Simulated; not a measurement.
**How Mg3Sb2 (P-3m1) expands on warming**

How much does Mg3Sb2 expand with temperature?

Main program and level: unnamed code; DFT LDA, scalar-relativistic, plane waves, PAW; PAW set soft_1.

This is a report of a sequence of runs, with most program output left out.

The database entry behind the starting cell differs from later determinations by our own check (about 0.5 % long), so it need not match the best structure at ambient conditions.

## (1) The structure

The structure is trigonal, space group P-3m1 (No. 164). The conventional cell has a = 4.582 Å, b = 4.582 Å, c = 7.244 Å, α = 90.00°, β = 90.00°, γ = 120.00°. Mg has 4 Sb at 2.82 to 2.86 Å nearest. Nearest to Mg lie 6 Sb at 3.15 Å. Nearest to Sb lie 7 Mg at 2.82 to 3.15 Å. Farther neighbours are not listed.

## (2) A first coarse run

Before spending time, one coarse run tells the gap and the pressure of the starting cell.

input.yaml

```yaml
crystal:
  lattice:
    - [4.582, 0.0, 0.0]
    - [-2.291, 3.9681284001, 0.0]
    - [0.0, 0.0, 7.244]
  atoms:
    - { symbol: Mg, position: [0.3333333333, 0.6666666667, 0.63] }
    - { symbol: Mg, position: [0.6666666667, 0.3333333333, 0.37] }
    - { symbol: Mg, position: [0.0, 0.0, 0.0] }
    - { symbol: Sb, position: [0.3333333333, 0.6666666667, 0.235] }
    - { symbol: Sb, position: [0.6666666667, 0.3333333333, 0.765] }
kpoints:
  mp_grid: { grid: [6, 6, 4] }
hamiltonian:
  xc: lda
  pseudopotentials: { kind: paw, paw: { folder: soft_1 }, xc_functional: pbe }
scf:
  occupations: { method: gaussian, width: 0.1 }
  lower_state_search: "off"
output:
  forces: true
  stress: true
  eigenvalues: true
```

Started as:

```console
dft run input.yaml --threads 8 --pin off --max-ram 16384MiB --backend cpu --events-out ev --progress --plain --runs-dir out
```

The job ended after 3.3 s (8 threads of Arm Neoverse V1, shared host; peak memory 0.51 GiB).

This step gave:

* pressure: -1.963 GPa
* volume per atom: 26.34 Å³/atom
* gap on the k-mesh: 0.2634 eV

Force by atom:

```
atom  x (eV/Å)  y (eV/Å)  z (eV/Å)   size
 Mg1     0.000     0.000     0.150  0.150
 Mg2     0.000     0.000    -0.150  0.150
 Mg3     0.000     0.000     0.000  0.000
 Sb4     0.000     0.000    -0.344  0.344
 Sb5     0.000     0.000     0.344  0.344
```

The start is under -2.0 GPa at this level and looks like an insulator or semiconductor on this mesh.

## (3) Relaxation

Phonons are second derivatives about a minimum, so cell and atoms are relaxed first, inside the symmetry of the start.

Edit input.yaml of step 2 so:

```diff
@@ -12,3 +12,3 @@
 kpoints:
-  mp_grid: { grid: [6, 6, 4] }
+  mp_grid: { grid: [9, 9, 6] }
 hamiltonian:
@@ -17,3 +17,3 @@
 scf:
-  occupations: { method: gaussian, width: 0.1 }
+  occupations: { method: gaussian, width: 0.01 }
   lower_state_search: "off"
@@ -23 +23,6 @@
   eigenvalues: true
+relax:
+  adjacent_minimum: "off"
+  f_tol: 0.005
+  max_steps: 80
+  cell: { stress_tol: 0.05 }
```

Run time: 12 s. Hardware: 8 threads; peak memory 0.64 GiB; 88 s of CPU time.

Relaxation path:

```
step  energy less that of the first step (eV)  largest force component (eV/Å)  pressure (GPa)  volume (Å³)
   1                                   0.0000                          0.3464           -1.96       131.71
   2                                  -0.0625                          0.2657            0.26       123.52
   3                                  -0.0751                          0.0155           -0.08       124.94
   4                                  -0.0752                          0.0037           -0.02       124.76
  5*                                  -0.0747                          0.0037           -0.02       124.76
```

Relaxation steps marked * repeat the geometry before them on a plane-wave basis chosen anew for their cell, so energy and pressure can jump there.

The run keeps the 12 symmetry operations that it works with, so distortions that break them were not tested.

```
conventional cell, symmetrised  before  after  change
                         a (Å)   4.582  4.499  -1.8 %
                         b (Å)   4.582  4.499  -1.8 %
                         c (Å)   7.244  7.116  -1.8 %
              volume (Å³/atom)   26.34  24.95  -5.3 %
```

The atoms that moved most (Å, as changes of fractional coordinates times the final cell):

```
atom     dx     dy      dz  length
 Sb5  0.000  0.000   0.074   0.074
 Sb4  0.000  0.000  -0.074   0.074
 Mg1  0.000  0.000   0.015   0.015
 Mg2  0.000  0.000  -0.015   0.015
```

This step gave:

- pressure: -0.01656 GPa
- gap on the k-mesh: 0.1164 eV
- volume per atom: 24.95 Å³/atom

The relaxation ends with a largest force component of 0.0037 eV/Å and a pressure of -0.02 GPa.

## (4) Tight relaxation

The thresholds are tightened for a last relaxation ahead of the phonons, and where mesh or smearing change with them the cell follows.

input.yaml, the sections that differ from step 3:

```yaml
crystal:
  lattice:
    - [4.4992300268, 0.0, 0.0]
    - [-2.2496150134, 3.8964475007, 0.0]
    - [0.0, 0.0, 7.1163185141]
  atoms:
    - { symbol: Mg, position: [0.3333333333, 0.6666666667, 0.6321458428] }
    - { symbol: Mg, position: [0.6666666667, 0.3333333333, 0.3678541572] }
    - { symbol: Mg, position: [0.0, 0.0, 0.0] }
    - { symbol: Sb, position: [0.3333333333, 0.6666666667, 0.2245401751] }
    - { symbol: Sb, position: [0.6666666667, 0.3333333333, 0.7754598249] }
kpoints:
  mp_grid: { grid: [10, 10, 6] }
relax:
  adjacent_minimum: "off"
  f_tol: 0.001
  max_steps: 60
  cell: { stress_tol: 0.01 }
# hamiltonian, scf, output: as in step 3
```

It took 8.7 s on 8 threads; peak memory 0.64 GiB.

Little changed from the start: no atom moved by 0.005 Å and no cell edge by 0.1 %.

Numbers from this step:

* pressure: 0.004708 GPa
* gap on the k-mesh: 0.1153 eV
* volume per atom: 24.94 Å³/atom

The residual pressure is 0.0047 GPa, small enough for phonons.

## (5) Phonons on strained cells

Thermal expansion follows from how the free energy of the vibrations (and of the electrons in a metal) changes with strain, so the program makes strained cells, their phonons and a fit in one run.

input.yaml, the sections that differ from step 4:

```yaml
crystal:
  lattice:
    - [4.4986178592, 0.0, 0.0]
    - [-2.2493089296, 3.895917348, 0.0]
    - [0.0, 0.0, 7.1157571275]
  atoms:
    - { symbol: Mg, position: [0.3333333333, 0.6666666667, 0.6322699426] }
    - { symbol: Mg, position: [0.6666666667, 0.3333333333, 0.3677300574] }
    - { symbol: Mg, position: [0.0, 0.0, 0.0] }
    - { symbol: Sb, position: [0.3333333333, 0.6666666667, 0.2246026731] }
    - { symbol: Sb, position: [0.6666666667, 0.3333333333, 0.7753973269] }
output:
  eigenvalues: true
phonons:
  method: fd
  qmesh: [2, 2, 1]
  temperatures: { t_max: 800.0, t_step: 50 }
  thermal_expansion: {}
# kpoints, hamiltonian, scf: as in step 4
# relax: removed
```

Run time: 53 min. Hardware: 8 threads; peak memory 3.4 GiB.

This step gave:

```
pressure                                         : 0.002842 GPa
volume expansion coefficient at 298 K            : 59.27 1e-6/K
C_P at 298 K                                     : 24.37 J/mol-atom/K
entropy at 298 K                                 : 37.66 J/mol-atom/K
isothermal bulk modulus at 298 K                 : 42.45 GPa
Grüneisen parameter at 298 K                     : 1.624
volume at 298 K                                  : 25.40 Å³/atom
principal linear expansion coefficients at 298 K : 17.65, 17.65, 23.97 1e-6/K
```

Strained cells of the study; zero-point energy where phonons were solved; the pressures are stresses at a fixed cutoff and can carry an offset from the finite basis. Expansion cells, by row:

```
cell  |a| (Å)  |b| (Å)  |c| (Å)  V (Å³/atom)  E - E_lowest (meV/atom)  pressure, compression positive (GPa)  gap (eV)  zero-point energy (meV/atom)
   1    4.499    4.499    7.116        24.94                        0                                -0.003    0.1152                             -
   2    4.535    4.535    7.173        25.55                    2.078                                -1.089   0.09154                             -
   3    4.463    4.463    7.059        24.35                    2.176                                   1.2    0.1378                             -
   4    4.477    4.477    7.186        24.94                    0.758                                 0.038     0.202                             -
   5    4.521    4.521    7.046        24.94                    0.731                                -0.036   0.02889                             -
   6    4.499    4.499    7.116        24.95                        0                                -0.016    0.1143                         28.39
   7    4.522    4.522    7.151        25.33                    0.848                                -0.708   0.09957                         27.71
   8    4.488    4.488    7.151        24.95                    0.183                                 0.004    0.1576                         28.42
   9    4.543    4.543    7.211        25.78                    3.911                                -1.459    0.1021                         26.91
  10    4.565    4.565     7.26         26.2                    8.653                                -2.105   0.09428                         26.17
  11    4.587    4.587    7.308        26.63                    15.15                                -2.705   0.08544                         25.43
  12    4.556    4.556    7.181        25.82                    4.409                                -1.547   0.06068                         26.81
  13    4.573    4.573     7.34        26.59                    14.75                                -2.622    0.1244                         25.52
  14    4.455    4.455    7.045        24.21                     3.36                                 1.508    0.1423                             -
  15    4.477    4.477     7.08        24.58                    0.819                                 0.722    0.1285                             -
  16    4.619    4.619    7.379        27.27                    27.53                                -3.493   0.07097                             -
  17    4.516    4.516    7.274        25.69                    4.079                                -1.277    0.1859                             -
  18     4.57     4.57     7.15        25.86                    5.282                                -1.631   0.01995                             -
```

Quasi-harmonic; a, b, c are the run's own cell vectors. Expansion, by row:

```
T (K)  a (Å)  b (Å)  c (Å)  alpha (deg)  beta (deg)  gamma (deg)  cell volume (Å³/cell)  alpha_a (1e-6/K)  alpha_b (1e-6/K)  alpha_c (1e-6/K)  alpha_V (1e-6/K)  C_P (J/mol-atom/K)  C_V (J/mol-atom/K)  S (J/mol-atom/K)  B_T (GPa)  B_S (GPa)  Grueneisen  extrapolation  fit error (1e-6/K)
    0  4.508  4.508   7.13           90          90          120                  125.5                 0                 0                 0                 0                   0                   0                 0      46.75      46.75           -              0                   0
   50  4.509  4.509  7.131           90          90          120                  125.5               3.8               3.8              9.51             17.11               8.951               8.941              5.31      46.58      46.63       1.348              0                0.54
  100   4.51   4.51  7.136           90          90          120                  125.7             10.21             10.21              17.1             37.52               16.97               16.87             14.28      45.96      46.22       1.547              0                0.62
  150  4.513  4.513  7.143           90          90          120                    126             13.59             13.59             20.17             47.34               20.78               20.55             21.98      45.17      45.68       1.579              0                0.65
  200  4.516  4.516   7.15           90          90          120                  126.3             15.45             15.45             21.81             52.71               22.65               22.28             28.24      44.31      45.06       1.595              0                0.67
  250   4.52   4.52  7.158           90          90          120                  126.6             16.69             16.69             22.99             56.37               23.71               23.18             33.42      43.39      44.37       1.609              0                0.73
298.1  4.524  4.524  7.166           90          90          120                    127             17.65             17.65             23.97             59.26               24.37               23.69             37.66      42.45      43.66       1.624              0                0.83
  300  4.524  4.524  7.166           90          90          120                    127             17.68             17.68             24.01             59.37               24.39               23.71             37.81      42.41      43.63       1.624              0                0.83
  350  4.528  4.528  7.175           90          90          120                  127.4             18.57             18.57             25.01             62.15                24.9               24.04             41.61      41.37      42.84       1.641              0                0.92
  400  4.532  4.532  7.184           90          90          120                  127.8             19.44             19.44             26.07             64.94                25.3               24.26             44.96      40.26         42       1.659              0                1.01
  450  4.537  4.537  7.194           90          90          120                  128.2             20.32             20.32             27.24             67.89               25.67               24.41             47.96      39.09      41.09       1.679              0                1.09
  500  4.541  4.541  7.204           90          90          120                  128.7             21.27             21.27             28.58             71.12               26.01               24.53             50.68      37.85      40.14       1.701              0                1.17
  550  4.546  4.546  7.215           90          90          120                  129.1              22.3              22.3             30.13             74.73               26.36               24.62             53.18      36.53      39.12       1.724              0                1.29
  600  4.552  4.552  7.226           90          90          120                  129.6             23.44             23.44             31.96             78.84               26.73               24.69             55.49      35.12      38.03       1.751              0                1.53
  650  4.557  4.557  7.238           90          90          120                  130.2             24.73             24.73             34.15             83.62               27.14               24.75             57.64      33.62      36.87       1.781              0                 1.9
  700  4.563  4.563  7.251           90          90          120                  130.7             26.22             26.22             36.81             89.26               27.61                24.8             59.67      32.01      35.64       1.814              0                2.35
  750  4.569  4.569  7.265           90          90          120                  131.3             27.97             27.97             40.12             96.06               28.16               24.85             61.59      30.27      34.31       1.851              0                3.31
  800  4.576  4.576   7.28           90          90          120                    132             30.07             30.07              44.3             104.5               28.84               24.89             63.43       28.4      32.89       1.894              0                6.31
```

Table of expansion coefficient by temperature; values in 1e-6/K:

```
temperature (K)  volume  principal 1  principal 3
              0       0            0            0
             50    17.1          3.8         9.51
            100    37.5         10.2         17.1
            150    47.3         13.6         20.2
            200    52.7         15.4         21.8
            250    56.4         16.7         23.0
            298    59.3         17.6         24.0
            300    59.4         17.7         24.0
            350    62.1         18.6         25.0
            400    64.9         19.4         26.1
            450    67.9         20.3         27.2
            500    71.1         21.3         28.6
            550    74.7         22.3         30.1
            600    78.8         23.4         32.0
            650    83.6         24.7         34.1
            700    89.3         26.2         36.8
            750    96.1         28.0         40.1
            800     104         30.1         44.3
```

At 298 K the volume expansion is 59.3 × 10⁻⁶/K and B_T is 42.4 GPa. The program raised the cutoff to 487.2 eV by itself: with no cutoff typed, the study takes about 1.16 times the default for its relaxations and scales it with the volume for the phonons.

## (6) Results

```
settings of these figures                        : LDA, 487.2 eV, k 10×10×6, q 2×2×1
volume expansion coefficient at 298 K            : 59.27 1e-6/K
C_P at 298 K                                     : 24.37 J/mol-atom/K
entropy at 298 K                                 : 37.66 J/mol-atom/K
isothermal bulk modulus at 298 K                 : 42.45 GPa
Grüneisen parameter at 298 K                     : 1.624
volume at 298 K                                  : 25.40 Å³/atom
principal linear expansion coefficients at 298 K : 17.65, 17.65, 23.97 1e-6/K
```

Near room temperature Mg3Sb2 expands by 59.3 × 10⁻⁶/K in volume by LDA, with C_P = 24.4 J/(mol K) per mole of atoms and B_T = 42.4 GPa. The expansion is anisotropic: the principal values at 298 K run from 17.6 to 24.0 × 10⁻⁶/K. At some temperatures (first at 800 K) the program's own estimate of the fit error is large against the linear coefficients, so those rows are unreliable. Between 298.15 and 800 K the bulk modulus falls by 33 % and the Grüneisen parameter grows; in this range the quasi-harmonic approximation, which lacks anharmonicity at fixed volume, tends to overshoot. C_P at room temperature is 98 % of the classical 3R an atom; C_V is 95 %, and the rest is expansion work. The program warned that the phonons of some cells were interpolated without the dipole term. The PAW files were made for PBE and are used here under another functional, for which the program regenerates the frozen cores.

[Logs are printed without paths, hosts, clocks, repeated set-up lines and the standing remarks that a program may print on its own settings, such as how far it seeks lower states.]

[Hosts, paths, dates, database ids (printed as entryN), source tags and the programs' standing remarks are cut or masked in the printed files.]

[A step with changed settings may run another functional than the one named; its input shows which.]

[Pressures of single members of a volume series are the stress at the run's cutoff; with an incomplete basis they can lie off −dE/dV of the same runs, and they are not shown converged.]
